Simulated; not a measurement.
## Moving the knobs of a GW run on C2S3 (P2_1/c)

Aim: change settings of a G0W0 run on C2S3 (P2_1/c) and see what moves.

Method: G0W0 on PBE, plane waves, PAW; PAW set soft_1.

## 1. The structure

Symmetry: P2_1/c, No. 14, monoclinic system. Conventional cell: a = 5.805 Å, b = 6.638 Å, c = 10.779 Å, α = 90.00°, β = 109.17°, γ = 90.00°. C has 1 C at 1.37 Å and 2 S at 1.73 Å nearest. Nearest to C lie 3 S at 1.65 to 1.75 Å. S has 2 C at 1.73 to 1.75 Å nearest. Nearest to S lie 2 C at 1.73 to 1.74 Å. S has 1 C at 1.65 Å nearest. Farther neighbours and most contacts between anions are not listed.

Geometry: measured cell, ions relaxed with PBE. The runs that relaxed it are not among those shown.

## 2. The base run: 2×2×2 mesh, 477 empty bands, screening to 66 eV, PAW set soft_1 files

Now the one-shot GW correction: screening in the RPA, then the self-energy of the levels asked for. This step takes PAW set soft_1 files.

input.yaml reads:

```yaml
crystal:
  lattice:
    - [5.805, 0.0, 0.0]
    - [0.0, 6.6377, 0.0]
    - [-3.5391430821, 0.0, 10.1819277854]
  atoms:
    - { symbol: C, position: [0.4275340412, 0.9956591813, 0.0389019337] }
    - { symbol: C, position: [0.5724659588, 0.4956591813, 0.4610980663] }
    - { symbol: C, position: [0.5724659588, 0.0043408187, 0.9610980663] }
    - { symbol: C, position: [0.4275340412, 0.5043408187, 0.5389019337] }
    - { symbol: C, position: [0.2857765633, 0.3123523348, 0.8947240389] }
    - { symbol: C, position: [0.7142234367, 0.8123523348, 0.6052759611] }
    - { symbol: C, position: [0.7142234367, 0.6876476652, 0.1052759611] }
    - { symbol: C, position: [0.2857765633, 0.1876476652, 0.3947240389] }
    - { symbol: S, position: [0.2143970329, 0.1860506622, 0.019479966] }
    - { symbol: S, position: [0.7856029671, 0.6860506622, 0.480520034] }
    - { symbol: S, position: [0.7856029671, 0.8139493378, 0.980520034] }
    - { symbol: S, position: [0.2143970329, 0.3139493378, 0.519479966] }
    - { symbol: S, position: [0.5239473935, 0.2046179098, 0.852551854] }
    - { symbol: S, position: [0.4760526065, 0.7046179098, 0.647448146] }
    - { symbol: S, position: [0.4760526065, 0.7953820902, 0.147448146] }
    - { symbol: S, position: [0.5239473935, 0.2953820902, 0.352551854] }
    - { symbol: S, position: [0.1369031152, 0.5137988273, 0.8191576789] }
    - { symbol: S, position: [0.8630968848, 0.0137988273, 0.6808423211] }
    - { symbol: S, position: [0.8630968848, 0.4862011727, 0.1808423211] }
    - { symbol: S, position: [0.1369031152, 0.9862011727, 0.3191576789] }
kpoints:
  mp_grid: { grid: [2, 2, 2] }
hamiltonian:
  xc: pbe
  pseudopotentials: { kind: paw, paw: { folder: soft_1 } }
scf:
  occupations: { method: fixed }
gw:
  n_empty_bands: 477
  ecut_chi: 66
  qp_bands: [v4, c4]
  qp_kpoints: band_edges
  screening: { model: contour_deformation }
```

Launch:

```console
dft run input.yaml --threads 2 --pin off --max-ram 92160MiB --backend cuda --events-out ev --progress --plain --runs-dir out --devices 1 --max-vram 13GiB
```

Numbers of over 12 decimals in the logs are rounded to 6 here.

The log of the run:

```text
GPUs: using 1 of 1 available (devices: 1).
Engine: dft, x86_64-unknown-linux-gnu
Pseudopotentials: kind: paw
Pseudopotential: C, paw, valence charge 4, recommended cutoff 420 eV (normal), soft_1/C.paw
Pseudopotential: S, paw, valence charge 6, recommended cutoff 420 eV (normal), soft_1/S.paw
Functional definition: PBE
  parameter kappa = 0.804
  parameter beta = 0.066725
  exchange = pbe_x(kappa = kappa, mu = beta*pi^2/3)
  correlation = pbe_c(beta = beta)
device memory: the entry about to start is reckoned to put 3.3 GiB on a device that reports 34.0 GiB free (of which the cap on the GPU budget leaves the run 13.0 GiB)
GPU FFT provider: cuFFT
GPU libraries: cuBLAS 13.8.2, cuFFT 12.4.0, cuSOLVER 12.3.4
Crystal: 20 atoms, lattice volume = 392.328 Å³
Basis set: ecut = 420 eV, 7669 PW (Γ)
Bands: 72, of which v1, the nominal top of the filled ones, is band 52 counted from 1 (51 counted from 0)
Symmetry: 4 space group operations
Space group: P21/c (ITA 14), of the structure as read, at distance tolerance 7.3e-5 Å
k-points: 8
Non-local potential: C, projectors of the file, l = 0: 2, l = 1: 2, l = 2: 1
Non-local potential: S, projectors of the file, l = 0: 2, l = 1: 2, l = 2: 1
PAW form: soft (Blöchl's): semilocal exchange-correlation on the pseudo side does not see the compensation charge
PAW one-centre angular grid: C, 110 points (default); XC on 64 Gauss nodes
PAW one-centre angular grid: S, 110 points (default); XC on 64 Gauss nodes
Initial density: superposition of atomic densities (chi_scale 0.1, normalization cell, long waves kept (reshape's long-wave potential 0.01 eV rms))
Initial wavefunctions: pseudopotential atomic-orbital guess
GPU buffer pool allocated for 135000 grid points (all kernels)
GPU transforms: local potential and band sums: pruned to the plane-wave sphere, on 40×45×75
Functional: x = pbe(κ = 0.804, μ = 0.219515), c = pbe(β = 0.066725)
SCF iter   1: F=—  HF=-12831.857933 eV  |F-HF|=—  |Δ(HF+E_count)|=         —  Δρ=6.93e-2  dr2=2.35e1  ethr=3.10e-3  ⟨swp⟩=5.0  Hψ=2447  notcnv=0  defer=137
preconditioner: auto → Resta (q_TF=auto, 2.187 Å⁻¹)  ε∞=3.9  [insulator: Δε(μ)=1.740 eV  Ē_g=11.073 eV  n_scr=64 (ndim 8)  ℏωp=18.7 eV  f_vac=0.007  ε∞_Penn≈3.9]
SCF iter   2: F=—  HF=-12825.961295 eV  |F-HF|=—  |Δ(HF+E_count)|=    5.90e0  Δρ=2.79e-2  dr2=1.99e0  ethr=3.10e-3  ⟨swp⟩=3.0  Hψ=1152  notcnv=0  defer=126
SCF iter   3: F=—  HF=-12825.529403 eV  |F-HF|=—  |Δ(HF+E_count)|=   4.32e-1  Δρ=1.18e-2  dr2=3.77e-1  ethr=1.91e-3  ⟨swp⟩=2.4  Hψ=740  notcnv=0  defer=142
SCF iter   4: F=—  HF=-12825.499059 eV  |F-HF|=—  |Δ(HF+E_count)|=   3.03e-2  Δρ=2.82e-3  dr2=4.56e-2  ethr=3.63e-4  ⟨swp⟩=2.4  Hψ=822  notcnv=0  defer=144
[...]
NSCF: frozen V_eff on 1 k-points
SCF converged after 10 iterations
Free energy (F): -12825.501499 eV
Harris-Foulkes:  -12825.501499 eV  (|F-HF|=1.93e-8)
Internal energy: -12825.501499 eV  (E = F + TS)
E sigma→0 (E₀):  -12825.501499 eV
Fermi energy:    3.709518 eV
--- Per-component energies (eV) ---
  E_band       = -383.897657
  E_kinetic    = 1955.427462
  E_local      = -3974.268327  (includes V_loc(G=0)·N_el)
  E_nonlocal   = 606.005096
  E_hartree    = 1322.792155
  E_xc         = -1431.207606
  E_vxc        = -1439.525784  (∫ρ·V_xc dr)
  E_paw        = -8101.574962  (= ΣΔE_a)
  E_vpaw       = -177.118126  (= ΣTr[D̂ρ^β])
  E_aug_tail   = 0.000138  (compensation charges beyond the density's cutoff)
  E_ewald      = -3202.675455
  E_smearing   = -0.000000  (= −TS)
  E_closure    = 0.000000  (closes the sum)
  Σ components = -12825.501499   (vs F -12825.501499, Δ=0.00e0)
--- Band table (eV; the first three rows and the last of 8) ---
  k-point 0: bands = [... 48 lower, 2.9786, 3.2741, 3.3400, 3.5294, 5.2998, 5.9292, 6.0126, 6.0954, ... 16 higher]
  k-point 1: bands = [... 48 lower, 3.1316, 3.1316, 3.5071, 3.5071, 5.5710, 5.5710, 6.1759, 6.1759, ... 16 higher]
  k-point 2: bands = [... 48 lower, 3.2061, 3.2061, 3.4985, 3.4985, 5.7339, 5.7339, 6.0934, 6.0934, ... 16 higher]
  k-point 7: bands = [... 48 lower, 2.9516, 2.9516, 3.4793, 3.4793, 5.4817, 5.4817, 5.7377, 5.7377, ... 16 higher]
--- G₀W₀: contour deformation, 6 samples at zero and on the imaginary axis and 1 off it, 8 q-points, 477 empty bands' worth ---
  eigenvalues of the whole cell's RPA ε∞ on this k-mesh (on a slab, of 1 + 4πα/V) = 4.1634, 4.6575, 5.0717; static W/v taken at q = 0 is 0.216237
  bands read: the sum over 529 bands ends inside a degenerate multiplet in 6 slots, whose members it reads at an even weight; the widest, k=1: bands 529 to 530 (counted from 1) at 1/2 each
  gw.qp_kpoints: band_edges: 8 of 8 stored k-points solved, in 1 pass; an edge of the gap read off the rows below is read off those points alone
    ik  band        ε_KS         Σx   Σc(E_QP)       V_xc       Z   E_QP_lin       E_QP  E_QP is
     0    49      2.9786   -17.8255     2.4355   -14.9032  0.7164     2.4824     2.4919  root
     0    50      3.2741   -16.5306     1.7253   -14.4578  0.7315     2.9235     2.9267  root
     0    51      3.3400   -18.0044     2.3797   -15.1485  0.7261     2.8561     2.8638  root
     0    52      3.5294   -16.7459     1.6137   -14.7788  0.7360     3.1732     3.1760  root
     0    53      5.2998    -9.7473    -3.0974   -13.7160  0.7428     6.1914     6.1711  root
     0    54      5.9292   -10.1376    -3.4851   -14.5537  0.7233     6.9054     6.8602  root
     0    55      6.0126    -9.6827    -3.6810   -14.3114  0.7324     7.0040     6.9604  root
     0    56      6.0954   -10.0751    -3.5121   -14.4862  0.7346     7.0335     6.9943  root
[...]
7    53      5.4817    -9.4002    -3.3375   -13.5983  0.7415     6.3654     6.3424  root
     7    54      5.4817    -9.4002    -3.3375   -13.5983  0.7415     6.3654     6.3424  root
     7    55      5.7377    -9.6750    -3.4310   -14.0242  0.7361     6.6876     6.6560  root
     7    56      5.7377    -9.6750    -3.4310   -14.0242  0.7361     6.6876     6.6560  root
```

It took 33 s on 1 × NVIDIA H100 80GB HBM3 (shared by 6 runs) with 2 threads of AMD EPYC 7R13 (Zen 3), shared host; peak memory 2 GiB; 41 s of CPU time.

The column dr2 measures how far the density is from self-consistency, as an energy; F and HF (Harris–Foulkes) agree once it is small.

Numbers from this step:

- bands summed: 529
- RPA ε∞ on this mesh (eigenvalues): 4.163, 4.657, 5.072
- plane waves in the screening matrix: 475
- q-points in the mesh: 8
- G0W0 gap on the mesh: 2.795 eV
- k of the valence top: -0.5, 0, 0
- k of the conduction bottom: 0, 0, 0
- starting gap on the mesh: 1.590 eV
- Z at the valence top: 0.7366
- Z at the conduction bottom: 0.7428
- least direct G0W0 gap on the computed points: 2.820 eV

The gap on the mesh goes from 1.59 eV to 2.79 eV, a correction of +1.20 eV. Between the two edge states, bare exchange in place of the xc potential would open the gap by 5.88 eV, and correlation takes back 4.67 eV.

## 3. Variant: static remainder

This step: G0W0 on PBE, plane waves, norm-conserving pseudopotentials.

Edit input.yaml of step 2 so:

```diff
@@ -30,3 +30,3 @@
   xc: pbe
-  pseudopotentials: { kind: paw, paw: { folder: soft_1 } }
+  pseudopotentials: { kind: nc }
 scf:
@@ -34,4 +34,4 @@
 gw:
-  n_empty_bands: 477
-  ecut_chi: 66
+  n_empty_bands: 414
+  ecut_chi: 100
   qp_bands: [v4, c4]
@@ -39 +39,2 @@
   screening: { model: contour_deformation }
+  static_remainder: true
```

The log of the run:

```text
Warning: gw takes pair_densities: pseudo, which can misplace gaps by tens of per cent, since gw.static_remainder lacks the terms of the atoms
GPUs: using 1 of 1 available (devices: 1).
[...]
GPU FFT provider: cuFFT
GPU libraries: cuBLAS 13.8.2, cuFFT 12.4.0, cuSOLVER 12.3.4
Crystal: 20 atoms, lattice volume = 392.328 Å³
Basis set: ecut = 1115.666836 eV, 33161 PW (Γ)
Bands: 72, of which v1, the nominal top of the filled ones, is band 52 counted from 1 (51 counted from 0)
Symmetry: 4 space group operations
[...]
k-points: 8
[...]
GPU buffer pool allocated for 576000 grid points (all kernels)
[...]
SCF iter   1: F=—  HF=-4905.193353 eV  |F-HF|=—  |Δ(HF+E_count)|=         —  Δρ=7.03e-2  dr2=2.43e1  ethr=3.10e-3  ⟨swp⟩=5.0  Hψ=2572  notcnv=0  defer=130
[...]
SCF iter  10: F=-4898.605143 eV  HF=-4898.605143 eV  |F-HF|=9.82e-11  |Δ(HF+E_count)|=   4.70e-7  Δρ=2.63e-6  dr2=3.98e-8  ethr=9.62e-11  ⟨swp⟩=20.1  Hψ=4580  notcnv=0
SCF 1 converged in 10 iterations: F = -4898.605143 eV  dr2 = 3.98e-8
[...]
NSCF: frozen V_eff on 8 k-points
[...]
G₀W₀ screening: q 1/8
[... further progress lines ...]
[...]
SCF converged after 10 iterations
Free energy (F): -4898.605143 eV
[...]
Internal energy: -4898.605143 eV  (E = F + TS)
E sigma→0 (E₀):  -4898.605143 eV
Fermi energy:    3.727845 eV
[...]
--- Band table (eV; the first three rows and the last of 8) ---
  k-point 0: bands = [... 48 lower, 2.9959, 3.2926, 3.3560, 3.5478, 5.3191, 5.9483, 6.0300, 6.1137, ... 16 higher]
  k-point 1: bands = [... 48 lower, 3.1481, 3.1481, 3.5255, 3.5255, 5.5902, 5.5902, 6.1948, 6.1948, ... 16 higher]
  k-point 2: bands = [... 48 lower, 3.2234, 3.2234, 3.5165, 3.5165, 5.7532, 5.7532, 6.1120, 6.1120, ... 16 higher]
  k-point 7: bands = [... 48 lower, 2.9692, 2.9692, 3.4975, 3.4975, 5.5001, 5.5001, 5.7568, 5.7568, ... 16 higher]
[...]
static-remainder magnitude (band-truncation diagnostic): 0.9045 eV
[...]
0    49      2.9959   -15.9385     2.1885   -12.8474  0.7117     2.0520     2.0933  root
     0    50      3.2926   -15.1230     1.4327   -12.9207  0.7266     2.5046     2.5230  root
     0    51      3.3560   -16.0797     2.0893   -13.0621  0.7220     2.3933     2.4277  root
     0    52      3.5478   -15.1374     1.3058   -13.0311  0.7307     2.7301     2.7473  root
     0    53      5.3191    -8.6312    -3.4384   -12.5015  0.7378     5.7552     5.7510  root
     0    54      5.9483    -8.8500    -3.8367   -13.1512  0.7178     6.4206     6.4127  root
     0    55      6.0300    -8.3630    -4.0221   -12.8769  0.7274     6.5304     6.5218  root
     0    56      6.1137    -8.6080    -3.8574   -12.8879  0.7296     6.5424     6.5361  root
[...]
7    53      5.5001    -8.2983    -3.6737   -12.4035  0.7368     5.9364     5.9316  root
     7    54      5.5001    -8.2983    -3.6737   -12.4035  0.7368     5.9364     5.9316  root
     7    55      5.7568    -8.4933    -3.7822   -12.7399  0.7310     6.2275     6.2211  root
     7    56      5.7568    -8.4933    -3.7822   -12.7399  0.7310     6.2275     6.2211  root
```

The job ended after 27 s (1 × NVIDIA H100 80GB HBM3 (shared by 6 runs) with 2 threads; peak memory 4.3 GiB; 38 s of CPU time).

Against the base:

```tsv
setting	base	variant
files	PAW set soft_1	norm-conserving
empty bands	477	414
screening cutoff (eV)	66	100
static remainder	-	true
```

```tsv
quantity	variant	base
starting gap on the mesh	1.591	1.590
G0W0 gap on the mesh	2.821	2.795
least direct G0W0 gap on the computed points	2.864	2.820
Z at the valence top	0.731	0.737
Z at the conduction bottom	0.738	0.743
```

## 4. Variant: wavefunction cutoff

This step: G0W0 on PBE, plane waves, PAW; PAW set soft_1.

Edit input.yaml of step 3 so:

```diff
@@ -30,3 +30,3 @@
   xc: pbe
-  pseudopotentials: { kind: nc }
+  pseudopotentials: { kind: paw, paw: { folder: soft_1 } }
 scf:
@@ -34,3 +34,3 @@
 gw:
-  n_empty_bands: 414
+  n_empty_bands: 890
   ecut_chi: 100
@@ -39,2 +39,3 @@
   screening: { model: contour_deformation }
-  static_remainder: true
+basis:
+  ecutwfc: 300
```

The log of the run:

```text
Warning: basis.ecutwfc = 300 eV is below the records' recommended 420 eV, and the density's cutoff is lower with it unless basis.ecutrho_ratio is high enough to keep the records' density cutoff: compare with a run at a higher cutoff
GPUs: using 1 of 1 available (devices: 1).
[...]
GPU FFT provider: cuFFT
GPU libraries: cuBLAS 13.8.2, cuFFT 12.4.0, cuSOLVER 12.3.4
Crystal: 20 atoms, lattice volume = 392.328 Å³
Basis set: ecut = 300 eV, 4657 PW (Γ)
Bands: 72, of which v1, the nominal top of the filled ones, is band 52 counted from 1 (51 counted from 0)
Symmetry: 4 space group operations
[...]
k-points: 8
[...]
GPU buffer pool allocated for 92160 grid points (all kernels)
[...]
SCF iter   1: F=—  HF=-12830.632580 eV  |F-HF|=—  |Δ(HF+E_count)|=         —  Δρ=6.85e-2  dr2=2.29e1  ethr=3.10e-3  ⟨swp⟩=5.1  Hψ=2567  notcnv=0  defer=140
[...]
SCF iter  10: F=-12824.461556 eV  HF=-12824.461556 eV  |F-HF|=1.89e-8  |Δ(HF+E_count)|=   3.83e-7  Δρ=1.66e-6  dr2=1.66e-8  ethr=9.62e-11  ⟨swp⟩=15.2  Hψ=3276  notcnv=0
SCF 1 converged in 10 iterations: F = -12824.461556 eV  dr2 = 1.66e-8
[...]
G₀W₀ screening: q 1/8
[... further progress lines ...]
[...]
SCF converged after 10 iterations
Free energy (F): -12824.461556 eV
[...]
Internal energy: -12824.461556 eV  (E = F + TS)
E sigma→0 (E₀):  -12824.461556 eV
Fermi energy:    3.711366 eV
[...]
--- Band table (eV; the first three rows and the last of 8) ---
  k-point 0: bands = [... 48 lower, 2.9792, 3.2773, 3.3407, 3.5313, 5.3084, 5.9385, 6.0210, 6.1015, ... 16 higher]
  k-point 1: bands = [... 48 lower, 3.1328, 3.1328, 3.5097, 3.5097, 5.5796, 5.5796, 6.1861, 6.1861, ... 16 higher]
  k-point 2: bands = [... 48 lower, 3.2073, 3.2073, 3.5009, 3.5009, 5.7431, 5.7431, 6.1016, 6.1016, ... 16 higher]
  k-point 7: bands = [... 48 lower, 2.9533, 2.9533, 3.4815, 3.4815, 5.4912, 5.4912, 5.7477, 5.7477, ... 16 higher]
[...]
0    49      2.9792   -17.8280     2.2443   -14.9008  0.7129     2.2758     2.2963  root
     0    50      3.2773   -16.5485     1.5252   -14.4626  0.7276     2.7077     2.7166  root
     0    51      3.3407   -17.9881     2.1636   -15.1379  0.7230     2.6371     2.6541  root
     0    52      3.5313   -16.7447     1.4009   -14.7732  0.7319     2.9529     2.9609  root
     0    53      5.3084    -9.7341    -3.3111   -13.6992  0.7386     5.9728     5.9624  root
     0    54      5.9385   -10.1252    -3.7034   -14.5372  0.7187     6.6683     6.6470  root
     0    55      6.0210    -9.6712    -3.8904   -14.2969  0.7282     6.7788     6.7563  root
     0    56      6.1015   -10.0658    -3.7246   -14.4727  0.7305     6.8035     6.7839  root
[...]
7    53      5.4912    -9.3884    -3.5458   -13.5822  0.7375     6.1510     6.1392  root
     7    54      5.4912    -9.3884    -3.5458   -13.5822  0.7375     6.1510     6.1392  root
     7    55      5.7477    -9.6603    -3.6479   -14.0058  0.7318     6.4614     6.4454  root
     7    56      5.7477    -9.6603    -3.6479   -14.0058  0.7318     6.4614     6.4454  root
```

It took 24 s on 1 × NVIDIA H100 80GB HBM3 (shared by 6 runs) with 2 threads; peak memory 2.6 GiB.

The G0W0 gap on the mesh is 2.808 eV.

Against the base:

```tsv
setting	base	variant
empty bands	477	890
screening cutoff (eV)	66	100
typed cutoff	-	300
```

```tsv
quantity	variant	base
starting gap on the mesh	1.597	1.590
G0W0 gap on the mesh	2.808	2.795
least direct G0W0 gap on the computed points	2.845	2.820
Z at the valence top	0.732	0.737
Z at the conduction bottom	0.739	0.743
```

## 5. Results

```json
{
  "base": "2.79 eV, 33 s",
  "static remainder": "2.82 eV, 27 s",
  "wavefunction cutoff": "2.81 eV, 24 s"
}
```

In words: Static remainder: the gap moves by +0.03 eV (the plane-wave cutoff goes from 420 to 1115.67 eV); such settings are too crude to quote. The variant differs from the base in files, empty bands, screening cutoff and static remainder together, so the change can't be laid to one of them. This option needs pseudo pair densities, which the log warns can misplace gaps. Wavefunction cutoff: the gap moves by +0.01 eV (the plane-wave cutoff goes from 420 to 300 eV). The variant differs from the base in empty bands, screening cutoff and typed cutoff together, so the change can't be laid to one of them. All runs here use a coarse mesh and modest cutoffs; they test settings and are not final values. The 2×2×2 mesh is coarse for this cell (its supercell is 12 Å along the shortest edge). The RPA ε∞ on it, from the PBE start, is 4.16, 4.66 and 5.07; such meshes misread the long-range screening, most where the gap is narrow.

[Paths, hosts, dates, memory and timing lines, banners, echoed tables and standing remarks are left out of the program output.]

[Logs are printed without paths, hosts, clocks, repeated set-up lines and the standing remarks that a program may print on its own settings, such as how far it seeks lower states.]

[Runs of the session that timed out or met a known fault of the program may be left out.]

[Cells called generated may have been cut or substituted from an entry of the Crystallography Open Database or the Materials Project.]

[Hosts, paths, dates, database ids (printed as entryN), source tags and the programs' standing remarks are cut or masked in the printed files.]
